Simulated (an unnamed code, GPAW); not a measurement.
# Optical response of a layer of MnS2 (model structure), part 2 of 2

Wanted: the polarisability per area and the absorbance of a MnS2 (model structure) sheet. The structure is a model built here, which may or may not match a known phase. The cell is first relaxed with the unnamed code.

GPAW 26.7.0; DFT, PBE, plane-wave PAW (GPAW data sets), scalar-relativistic, RPA, optical limit.

So far: Starting point; Relaxation.

## Step 3: Ground state

The self-consistent density comes first; it also tells whether there is a gap, which decides the occupations and the need for a Drude term.

This step: DFT, PBE, plane-wave PAW (GPAW data sets), scalar-relativistic, ground state (GPAW 26.7.0).

The cell differs from the one that the last finished run ended in (c 28.577 → 17.897 Å).

Contents of gs.py:

```python
from ase import Atoms
from ase.dft.bandgap import bandgap
from gpaw import GPAW, PW, FermiDirac

atoms = Atoms(['Mn', 'S', 'S'],
              cell=[[3.333642647702, 0.000000002707, 0.000000000000],
                    [1.666821321507, 2.887019221402, 0.000000000000],
                    [0.000000000000, 0.000000000000, 17.896890730000]],
              scaled_positions=[[0.666666666667, 0.666666666667, 0.500000000000],
                                [0.000000000000, 0.000000000000, 0.573952639200],
                                [0.333333333333, 0.333333333333, 0.426047360800]],
              pbc=[True, True, False])
atoms.set_initial_magnetic_moments([4.0, 0.0, 0.0])
atoms.calc = GPAW(mode=PW(400), xc='PBE', kpts={'size': (8, 8, 1), 'gamma': True},
                  occupations=FermiDirac(0.05), maxiter=150, txt='gs.txt')
print('energy (eV)', atoms.get_potential_energy())
print('Fermi level (eV)', atoms.calc.get_fermi_level())
print('valence electrons', atoms.calc.get_number_of_electrons())
print('gap (eV)', bandgap(atoms.calc, output=None)[0])
print('direct gap (eV)', bandgap(atoms.calc, direct=True, output=None)[0])
print('moments', atoms.get_magnetic_moments().round(3).tolist())
atoms.calc.write('gs.gpw')
```

Run with:

```sh
OMP_NUM_THREADS=1 python gs.py
```

Numbers of over 12 decimals in the logs are rounded to 6 here.

The program printed:

```text
__  _  _
 | _ |_)|_||  |
 |__||  | ||/\| - 26.7.0

Versions:
  Python: 3.12.14
  ASE:    3.29.0
  Numpy:  2.5.5
  Scipy:  1.18.1
  Libxc:  7.0.0

Input parameters:
  mode=PW(ecut=400.0),
  kpts=MonkhorstPack(size=(8, 8, 1), gamma=True),
  maxiter=150,
  occupations=Occupations(name='fermi-dirac', width=0.05, fixmagmom=False),
  xc=XC(name='PBE')

Diagonalizing LCAO Hamiltonian
Converting LCAO to pw mode

       S         Mn

            S

Atoms  # Å, Bohr magnetons
|   | symbol |        x |        y |         z |    initial magnetic moments |
| 0 |     Mn | 3.333643 | 1.924679 |  8.948445 | ( 0.0000,  0.0000,  4.0000) |
| 1 |      S | 0.000000 | 0.000000 | 10.271968 | ( 0.0000,  0.0000,  0.0000) |
| 2 |      S | 1.666821 | 0.962340 |  7.624923 | ( 0.0000,  0.0000,  0.0000) |

Unit cell  # Å
| periodic |        x |        y |         z |   lengths |    angles |
|      yes | 3.333643 | 0.000000 |  0.000000 |  3.333643 | 90.000000 |
|      yes | 1.666821 | 2.887019 |  0.000000 |  3.333643 | 90.000000 |
|       no | 0.000000 | 0.000000 | 17.896891 | 17.896891 | 60.000000 |

Number of symmetries: 6
Symmetry operations  # r_c * U_cc + t_c -> r_c
|   | kind |            matrix            |
| 0 |  E   |  1, 0, 0,  0, 1, 0,  0, 0, 1 |
| 1 |  σ   |  1,-1, 0,  0,-1, 0,  0, 0, 1 |
| 2 |  σ   |  0, 1, 0,  1, 0, 0,  0, 0, 1 |
| 3 |  C3  |  0,-1, 0,  1,-1, 0,  0, 0, 1 |
| 4 |  C3  | -1, 1, 0, -1, 0, 0,  0, 0, 1 |
| 5 |  σ   | -1, 0, 0, -1, 1, 0,  0, 0, 1 |

BZ-sampling:
  Number of BZ points: 64
  Number of IBZ points: 10

  Monkhorst-Pack size: [8, 8, 1]
  Monkhorst-Pack shift: [0.0625, 0.0625, 0.0]

K-points  # in reciprocal-cell coordinates
|   |                                coordinates |     weight |
| 0 | (  0.00000000,   0.00000000,   0.00000000) | 0.01562500 |
| 1 | (  0.12500000,   0.12500000,   0.00000000) | 0.09375000 |
| 2 | (  0.25000000,   0.12500000,   0.00000000) | 0.09375000 |
| 3 | (  0.25000000,   0.25000000,   0.00000000) | 0.09375000 |
| 4 | (  0.37500000,  -0.25000000,   0.00000000) | 0.09375000 |
| 5 | (  0.37500000,   0.25000000,   0.00000000) | 0.18750000 |
| 6 | (  0.37500000,   0.37500000,   0.00000000) | 0.09375000 |
| 7 | (  0.50000000,   0.25000000,   0.00000000) | 0.09375000 |
| 8 | (  0.50000000,   0.37500000,   0.00000000) | 0.18750000 |
| 9 | (  0.50000000,   0.50000000,   0.00000000) | 0.04687500 |

Plane wave coefficients: 3203
Cutoff: 400.0 eV

Spin-components: 2 (collinear spins)
Bands:           21
Projectors:      16
Spin-degeneracy: 1
Datatype:        complex128

Parallelization:
  kpt:    1
  domain: 1
  band:   1

Density:
  Valence electrons: 27.0
  Components: 2
  Grid points: [16 16 84]
  Charge: 0.0  # |e|

Potential:
  Grid points: [16 16 84]

species:
  Mn:
    name:    Manganese
    id:
    Z:       25.0
    valence: 15
    core:    10
    charge:  0.0  # [|e|]
    compensation charges:
      type: gauss
      rc: 0.38  # [Å]
      lmax: 2
    cutoffs:
      filter: 2.14  # [Å]
      core: 0.86  # [Å]
    projectors
    | kind |    occ | energy [eV] | rcut [Å] |
    |   3s |  2.000 |     -85.859 |    1.275 |
    |   4s |  2.000 |      -5.106 |    1.275 |
    |   3p |  6.000 |     -54.597 |    1.281 |
    |   4p |  0.000 |      -1.371 |    1.281 |
    |   3d |  5.000 |      -6.771 |    1.138 |
    |    d |        |      20.441 |    1.138 |

    Using partial waves for Mn as LCAO basis

  S:
    name:    Sulfur
    id:
    Z:       16.0
    valence: 6
    core:    10
    charge:  0.0  # [|e|]
    compensation charges:
      type: gauss
      rc: 0.24  # [Å]
      lmax: 2
    cutoffs:
      filter: 1.77  # [Å]
      core: 1.66  # [Å]
    projectors
    | kind |    occ | energy [eV] | rcut [Å] |
    |   3s |  2.000 |     -17.254 |    0.974 |
    |   3p |  4.000 |      -7.008 |    0.979 |
    |    s |        |       9.957 |    0.974 |
    |    p |        |      20.203 |    0.979 |
    |    d |        |       0.000 |    0.900 |

    Using partial waves for S as LCAO basis

Reference energy: -53229.327868  # eV

eigensolver:
  PPCG
  Converge bands: occupied
  niter=2

density mixing:
  MSR1-Mixer
  Pratt-step length: 0.05
  Maximum mixing coefficient: 0.75
  Old densities: 10
  SVD Regularization: 0.005
  Good broyden scale: 1.0
  Trust region scale: 1.0
  Backstep threshold: 4.0
  History deletion threshold: 6.0
  Fourier metric: weight=20.0, sigma=0.015

occupation numbers:
  Fermi-Dirac:
    width: 0.0500  # eV

poisson solver:
  ecut: 3200.0  # eV

xc functional:
  name: PBE with 2 nearest neighbor stencil

convergence criteria:
- Maximum [total energy] change in last 3 cyles: 0.0005 eV / valence electron
- Maximum integral of absolute [dens]ity change: 0.0001 electrons / valence electron
- Maximum integral of absolute [eigenst]ate change: 4e-08 eV^2 / valence electron
maximum number of iterations: 150

SCF iterations
|iter     |      energy | eigst |  dens |  magmom |
|iter:   1||  -19.336350 | +0.14 |       |  +4.0028|
|iter:   2||  -19.361780 | -1.07 | -1.07 |  +3.9527|
|iter:   3||  -19.835144 | -0.92 | -1.10 |  +3.3809|
|iter:   4||  -19.775161 | -1.12 | -1.20 |  +3.3312|
|iter:   5||  -19.511955 | -1.71 | -1.17 |  +3.1311|
|iter:   6||  -19.533569 | -2.54 | -1.74 |  +2.9191|
|iter:   7||  -19.536461 | -3.07 | -2.17 |  +2.9018|
|iter:   8||  -19.537044c| -3.72 | -2.52 |  +2.9256|
|iter:   9||  -19.537085c| -3.85 | -2.72 |  +2.9281|
|iter:  10||  -19.536931c| -4.31 | -2.79 |  +2.9339|
|iter:  11||  -19.536941c| -5.04 | -3.51 |  +2.9362|
|iter:  12||  -19.536944c| -5.47 | -3.99 |  +2.9367|
|iter:  13||  -19.536945c| -5.80 | -4.49c|  +2.9367|
|iter:  14||  -19.536946c| -6.11 | -4.93c|  +2.9367|
|iter:  15||  -19.536946c| -6.40 | -5.49c|  +2.9367|
|iter:  16||  -19.536946c| -6.72 | -5.83c|  +2.9367|
|iter:  17||  -19.536946c| -7.08 | -6.08c|  +2.9367|
|iter:  18||  -19.536946c| -7.44c| -6.63c|  +2.9367|

Converged in 18 steps
Energy contributions relative to reference atoms: (reference = -53229.327868)

Energy contributions:
  Kinetic:          14.080084
  Coulomb:         -15.029891
  Zero:              0.265264
  External:          0.000000
  Xc:              -18.847968
  Entropy:          -0.008871
  Spinorbit:         0.000000
  ----------------------------
  Free energy:     -19.541381
  Extrapolated:    -19.536946

dipole moment: (-15.929029, -9.196629, 0.000005)  # |e|*Ang

Total magnetic moment: (0.000000, 0.000000, 2.936749)

Local magnetic moments
|        x |        y |         z |
| 0.000000 | 0.000000 |  2.828461 |  # Mn   0
| 0.000000 | 0.000000 | -0.019130 |  # S    1
| 0.000000 | 0.000000 | -0.019130 |  # S    2

Fermi level: -2.133
Eigenvalues  # (at kpt = [0.000, 0.000, 0.000])
| band index |      eig [eV] | occ [0-1] |      eig [eV] | occ [0-1] |
|          0 |       -83.538 |     1.000 |       -80.395 |     1.000 |
|        ... |               |           |               |           |
|          4 |       -16.433 |     1.000 |       -16.361 |     1.000 |
|          5 |       -14.791 |     1.000 |       -14.794 |     1.000 |
|          6 |        -7.546 |     1.000 |        -6.931 |     1.000 |
|          7 |        -6.365 |     1.000 |        -5.221 |     1.000 |
|          8 |        -6.365 |     1.000 |        -5.221 |     1.000 |
|          9 |        -4.846 |     1.000 |        -3.484 |     1.000 |
|         10 |        -4.843 |     1.000 |        -2.118 |     0.427 |
|         11 |        -3.842 |     1.000 |        -2.118 |     0.427 |
|         12 |        -3.458 |     1.000 |        -2.013 |     0.082 |
|         13 |        -2.116 |     0.417 |        -2.008 |     0.075 |
|         14 |        -2.116 |     0.417 |        -1.196 |     0.000 |
|         15 |         0.005 |     0.000 |         0.973 |     0.000 |
|         16 |         0.005 |     0.000 |         0.973 |     0.000 |
|         17 |         2.935 |     0.000 |         3.016 |     0.000 |
|         18 |         3.277 |     0.000 |         3.304 |     0.000 |
|        ... |               |           |               |           |
|         20 |         4.112 |     0.000 |         4.324 |     0.000 |

No gap
No difference between direct/indirect transitions
vacuum-level: 3.596  # V

--- standard output ---
energy (eV) -19.536946
Fermi level (eV) -2.133141
valence electrons 27.0
gap (eV) 0.0
direct gap (eV) 0.0
moments [2.828, -0.019, -0.019]
```

Numbers from this step:

```
energy       : -19.54 eV
Fermi energy : -2.133 eV
electrons    : 27
site moments : 2.828, -0.019, -0.019 μB
```

There are states at the Fermi level within the smearing, so the occupations stay smeared and the carriers get a Drude term.

## Step 4: Bands for the response

At the fixed density, many empty bands are solved on the mesh of the response, since the spectrum sums over them.

This step: DFT, PBE, plane-wave PAW (GPAW data sets), scalar-relativistic, bands at fixed density (GPAW 26.7.0).

Contents of nscf.py:

```python
from ase.dft.bandgap import bandgap
from gpaw import GPAW, FermiDirac

calc = GPAW('gs.gpw').fixed_density(kpts={'size': (30, 30, 1), 'gamma': True}, nbands=53, convergence={'bands': 47},
                                    occupations=FermiDirac(0.05), txt='nscf.txt')
print('gap (eV)', bandgap(calc, output=None)[0])
print('direct gap (eV)', bandgap(calc, direct=True, output=None)[0])
print('top band over the Fermi level (eV)', min(calc.get_eigenvalues(kpt=k)[46] for k in range(len(calc.get_ibz_k_points()))) - calc.get_fermi_level())
calc.write('full.gpw', mode='all')
```

Run with:

```sh
OMP_NUM_THREADS=1 python nscf.py
```

The program printed:

```text
Diagonalizing LCAO Hamiltonian
Converting LCAO to pw mode
convergence criteria:
- Maximum integral of absolute [eigenst]ate change: 4e-08 eV^2 / valence electron
maximum number of iterations: 150

SCF iterations
|iter     |      energy | eigst |  dens |  magmom |
|iter:   1||             | +3.37 |       |  +2.9367|
|iter:   2||             | +2.08 |       |  +2.9367|
|iter:   3||             | +1.26 |       |  +2.9367|
|iter:   4||             | +0.24 |       |  +2.9367|
|iter:   5||             | -0.66 |       |  +2.9367|
|iter:   6||             | -1.59 |       |  +2.9367|
|iter:   7||             | -2.36 |       |  +2.9367|
|iter:   8||             | -3.17 |       |  +2.9367|
|iter:   9||             | -3.85 |       |  +2.9367|
|iter:  10||             | -4.56 |       |  +2.9367|
|iter:  11||             | -5.16 |       |  +2.9367|
|iter:  12||             | -5.77 |       |  +2.9367|
|iter:  13||             | -6.29 |       |  +2.9367|
|iter:  14||             | -6.78 |       |  +2.9367|
|iter:  15||             | -7.18 |       |  +2.9367|
|iter:  16||             | -7.53c|       |  +2.9367|
SCF steps: 16
  __  _  _
 | _ |_)|_||  |
 |__||  | ||/\| - 26.7.0

Versions:
  Python: 3.12.14
  ASE:    3.29.0
  Numpy:  2.5.5
  Scipy:  1.18.1
  Libxc:  7.0.0

Input parameters:
  mode=PW(ecut=400.0),
  convergence={'bands': 47},
  gpts=array([16, 16, 84]),
  kpts=MonkhorstPack(size=(30, 30, 1), gamma=True),
  maxiter=150,
  nbands=53,
  occupations=Occupations(name='fermi-dirac', width=0.05, fixmagmom=False),
  parallel={},
  xc=XC(name='PBE')

--- standard output ---
gap (eV) 0.0
direct gap (eV) 0.0
top band over the Fermi level (eV) 18.394465
```

## Step 5: Dielectric function, RPA

Transitions between filled and empty bands, summed over the zone, give the optical response, so mesh, band count and broadening shape it.

The induced potential is part of this response.

This step: DFT, PBE, plane-wave PAW (GPAW data sets), scalar-relativistic, RPA, optical limit (GPAW 26.7.0).

Contents of df.py:

```python
from gpaw.response.df import DielectricFunction

df = DielectricFunction('full.gpw', frequencies={'type': 'nonlinear', 'domega0': 0.03, 'omega2': 8},
                        ecut=50,
                        eta=0.05,
                        nbands=47,
                        truncation='2D',
                        rate=0.1,
                        txt='df.txt')
for direction in ['x', 'z']:
    df.get_polarizability(xc='RPA', direction=direction, filename=f'df_{direction}.csv')
```

Run with:

```sh
OMP_NUM_THREADS=1 python df.py
```

The program printed:

```text
Using integrator: PointIntegrator
NonLinearFrequencyDescriptor(from 0.000 to 105.287 eV, 545 points)
Nonperiodic BCs:  [False False  True]
Using integrator: PointIntegrator
NonLinearFrequencyDescriptor(from 0.000 to 105.287 eV, 545 points)
Nonperiodic BCs:  [False False  True]
Using integrator: PointIntegrator

Calculating chi0 body with:
    Ground state adapter containing:
    Number of spins: 2
    Number of kpoints: 900
    Number of irreducible kpoints: 91
    Number of completely occupied states: 10
    Number of partially occupied states: 15

    Linear response parametrization:
    q_c: [0.0, 0.0, 0.0]
    Number of frequency points: 545
    Planewave cutoff: 50.0
    Number of bands: 47
    Number of planewaves: 123
    Broadening (eta): 0.05

Integrating chi0 body.

Symmetries of q_c:
    Direct symmetries (Uq -> q): 6
    Indirect symmetries (TUq -> q): 6
In total 12 allowed symmetries.

91 groups of equivalent kpoints. 89.888889% reduction.

Integral kind: spectral function

Calculating chi0 optical extensions with:
    Ground state adapter containing:
    Number of spins: 2
    Number of kpoints: 900
    Number of irreducible kpoints: 91
    Number of completely occupied states: 10
    Number of partially occupied states: 15

    Linear response parametrization:
    Number of frequency points: 545
    Planewave cutoff: 50.0
    Number of bands: 47
    Number of planewaves: 123
    Broadening (eta): 0.05
Integrating chi0 head and wings.

Symmetries of q_c:
    Direct symmetries (Uq -> q): 6
    Indirect symmetries (TUq -> q): 6
In total 12 allowed symmetries.

91 groups of equivalent kpoints. 89.888889% reduction.

Integral kind: spectral function wings

Calculating drude chi0 with:
    Number of frequency points:545
    Plasma frequency decay rate: 0.1 eV

    Ground state adapter containing:
    Number of spins: 2
    Number of kpoints: 900
    Number of irreducible kpoints: 91
    Number of completely occupied states: 10
    Number of partially occupied states: 15

Symmetries of q_c:
    Direct symmetries (Uq -> q): 6
    Indirect symmetries (TUq -> q): 6
In total 12 allowed symmetries.

91 groups of equivalent kpoints. 89.888889% reduction.

Integral kind: intraband
Plasma frequency:
[[0.7 +0.j 0.  -0.j 0.  -0.j]
 [0.  -0.j 0.7 +0.j 0.  +0.j]
 [0.  -0.j 0.  +0.j 0.03-0.j]]
```

Some rows of df_x.csv (energy; Re and Im without local fields; Re and Im with them):

```text
0.000000, 100.364208, 0.000000, 99.832824, 0.000000
0.460735, 3.211357, 6.986415, 2.787825, 6.959522
0.943989, 8.578271, 4.488000, 8.079299, 4.495970
1.451455, 9.145871, 6.850549, 8.362438, 6.687652
1.984998, 0.384792, 8.707837, -0.085311, 8.086116
2.546682, 0.753405, 5.040331, 0.590390, 4.453257
3.138794, 0.321441, 6.530843, 0.584712, 6.010562
3.763875, -1.355536, 4.181739, -1.051342, 4.011820
4.424758, -1.881238, 2.894709, -1.835057, 3.037076
5.124608, -0.700552, 1.896113, -0.781887, 1.993959
5.866977, -0.762250, 1.472741, -0.900834, 1.509372
6.655862, -0.090060, 0.699619, -0.384333, 0.735150
7.495775, 0.095241, 1.440651, -0.180357, 1.309024
8.391833, 0.198254, 1.482713, -0.033837, 1.295293
9.349861, 0.323724, 1.543526, -0.031521, 1.229422
10.376517, -0.032088, 2.222471, -0.097048, 1.566924
11.479449, -0.867249, 1.983371, -0.604033, 1.405035
12.667487, -1.338297, 1.426317, -0.823240, 1.150040
13.950874, -1.035660, 0.794748, -0.740478, 0.615191
15.341572, -1.018860, 0.499841, -0.510811, 0.534042
16.853625, -0.804604, 0.277401, -0.537745, 0.514543
```

The absorbance of the free sheet, E ∥ x has structure finer than the step of the table below, so its rows give means over 0.5 eV, whole bins alone (the curve runs from 0.305 to 18.4 eV). Peaks (eV: height): 1.91: 11.9, 3.34: 11.2, 4.33: 9.63, 5.56: 6.68, 7.38: 6.63, 9.02: 8.48, 10.59: 10.4.

Sum at mesh points, not converged in k. Table of absorbance of the free sheet, E ∥ x by photon energy; means over each step:

| photon energy (eV) | absorbance of the free sheet, E ∥ x (%) |
| --- | --- |
| 1.0 | 2.41 |
| 1.5 | 6.99 |
| 2.0 | 10.1 |
| 2.5 | 6.61 |
| 3.0 | 9.07 |
| 3.5 | 9.57 |
| 4.0 | 8.23 |
| 4.5 | 7.45 |
| 5.0 | 5.68 |
| 5.5 | 5.79 |
| 6.0 | 4.83 |
| 6.5 | 3.79 |
| 7.0 | 4.23 |
| 7.5 | 5.70 |
| 8.0 | 6.31 |
| 8.5 | 6.64 |
| 9.0 | 7.52 |
| 9.5 | 7.47 |
| 10.0 | 8.89 |
| 10.5 | 9.83 |
| 11.0 | 9.66 |
| 11.5 | 9.01 |
| 12.0 | 8.45 |
| 12.5 | 8.50 |
| 13.0 | 7.33 |
| 13.5 | 6.16 |
| 14.0 | 5.38 |
| 14.5 | 4.83 |
| 15.0 | 4.77 |
| 15.5 | 5.00 |
| 16.0 | 5.12 |
| 16.5 | 5.14 |
| 17.0 | 5.10 |
| 17.5 | 4.43 |
| 18.0 | 3.91 |

The Im polarisability per area has structure finer than the step of the table below, so its rows give means over 0.5 eV, whole bins alone (the curve runs from 0.305 to 18.4 eV). Peaks (eV: height): E ∥ x 0.43: 8.61, 0.72: 5.25, 0.98: 5.04, 1.80: 11.6, 3.10: 6.19; E ∥ z 6.55: 0.128, 7.97: 0.180.

Sum at mesh points, not converged in k. The Im polarisability per area by photon energy; means over each step:

| photon energy (eV) | E ∥ x (Å) | E ∥ z (Å) |
| --- | --- | --- |
| 1.0 | 3.80 | 0.00272 |
| 1.5 | 7.79 | 0.0106 |
| 2.0 | 9.05 | 0.0213 |
| 2.5 | 4.48 | 0.0185 |
| 3.0 | 5.22 | 0.0217 |
| 3.5 | 4.79 | 0.0288 |
| 4.0 | 3.53 | 0.0162 |
| 4.5 | 2.84 | 0.0106 |
| 5.0 | 1.90 | 0.0117 |
| 5.5 | 1.76 | 0.0132 |
| 6.0 | 1.33 | 0.0185 |
| 6.5 | 0.956 | 0.0864 |
| 7.0 | 0.988 | 0.0801 |
| 7.5 | 1.27 | 0.0838 |
| 8.0 | 1.32 | 0.165 |
| 8.5 | 1.32 | 0.133 |
| 9.0 | 1.42 | 0.0872 |
| 9.5 | 1.34 | 0.0682 |
| 10.0 | 1.54 | 0.0872 |
| 10.5 | 1.64 | 0.103 |
| 11.0 | 1.53 | 0.105 |
| 11.5 | 1.36 | 0.129 |
| 12.0 | 1.21 | 0.149 |
| 12.5 | 1.17 | 0.175 |
| 13.0 | 0.959 | 0.174 |
| 13.5 | 0.766 | 0.175 |
| 14.0 | 0.639 | 0.191 |
| 14.5 | 0.550 | 0.199 |
| 15.0 | 0.525 | 0.176 |
| 15.5 | 0.534 | 0.204 |
| 16.0 | 0.530 | 0.224 |
| 16.5 | 0.516 | 0.236 |
| 17.0 | 0.497 | 0.271 |
| 17.5 | 0.417 | 0.283 |
| 18.0 | 0.355 | 0.384 |

## Step 6: Summary of results

**Reading.** At this level (PBE, RPA) the MnS2 sheet is metallic or nearly so and absorbs 7.6 % of green light at normal incidence. The carriers' damping of 0.1 eV is typed, not computed; it shapes the response at the lowest energies. The magnetic state comes from one start and need not be the lowest. The curves end at 18 eV, about where the summed bands run out. GPAW gives the polarisability directly, with the Coulomb interaction cut off across the sheet. In this version of GPAW the matrix elements of the optical limit are incomplete, which can lower ε − 1 by up to a tenth where first-row anions or d states rule, and shift it by more in d metals. GPAW's carrier term has the form −ωp²/(ω + i·rate)², which damps like twice the rate and fails at low energy, so the curves leave the lowest energies out. The sum runs over mesh points 0.07 Å⁻¹ apart with no interpolation, so peaks are partly noise of the mesh, and the Drude plasma energy, a sum over the Fermi surface, isn't converged.

[Machine, clock and banner lines and Python warnings are left out of the logs.]

[Logs are printed without paths, hosts, clocks, repeated set-up lines and the standing remarks that a program may print on its own settings, such as how far it seeks lower states.]

[Hosts, paths, dates, database ids (printed as entryN), source tags and the programs' standing remarks are cut or masked in the printed files.]
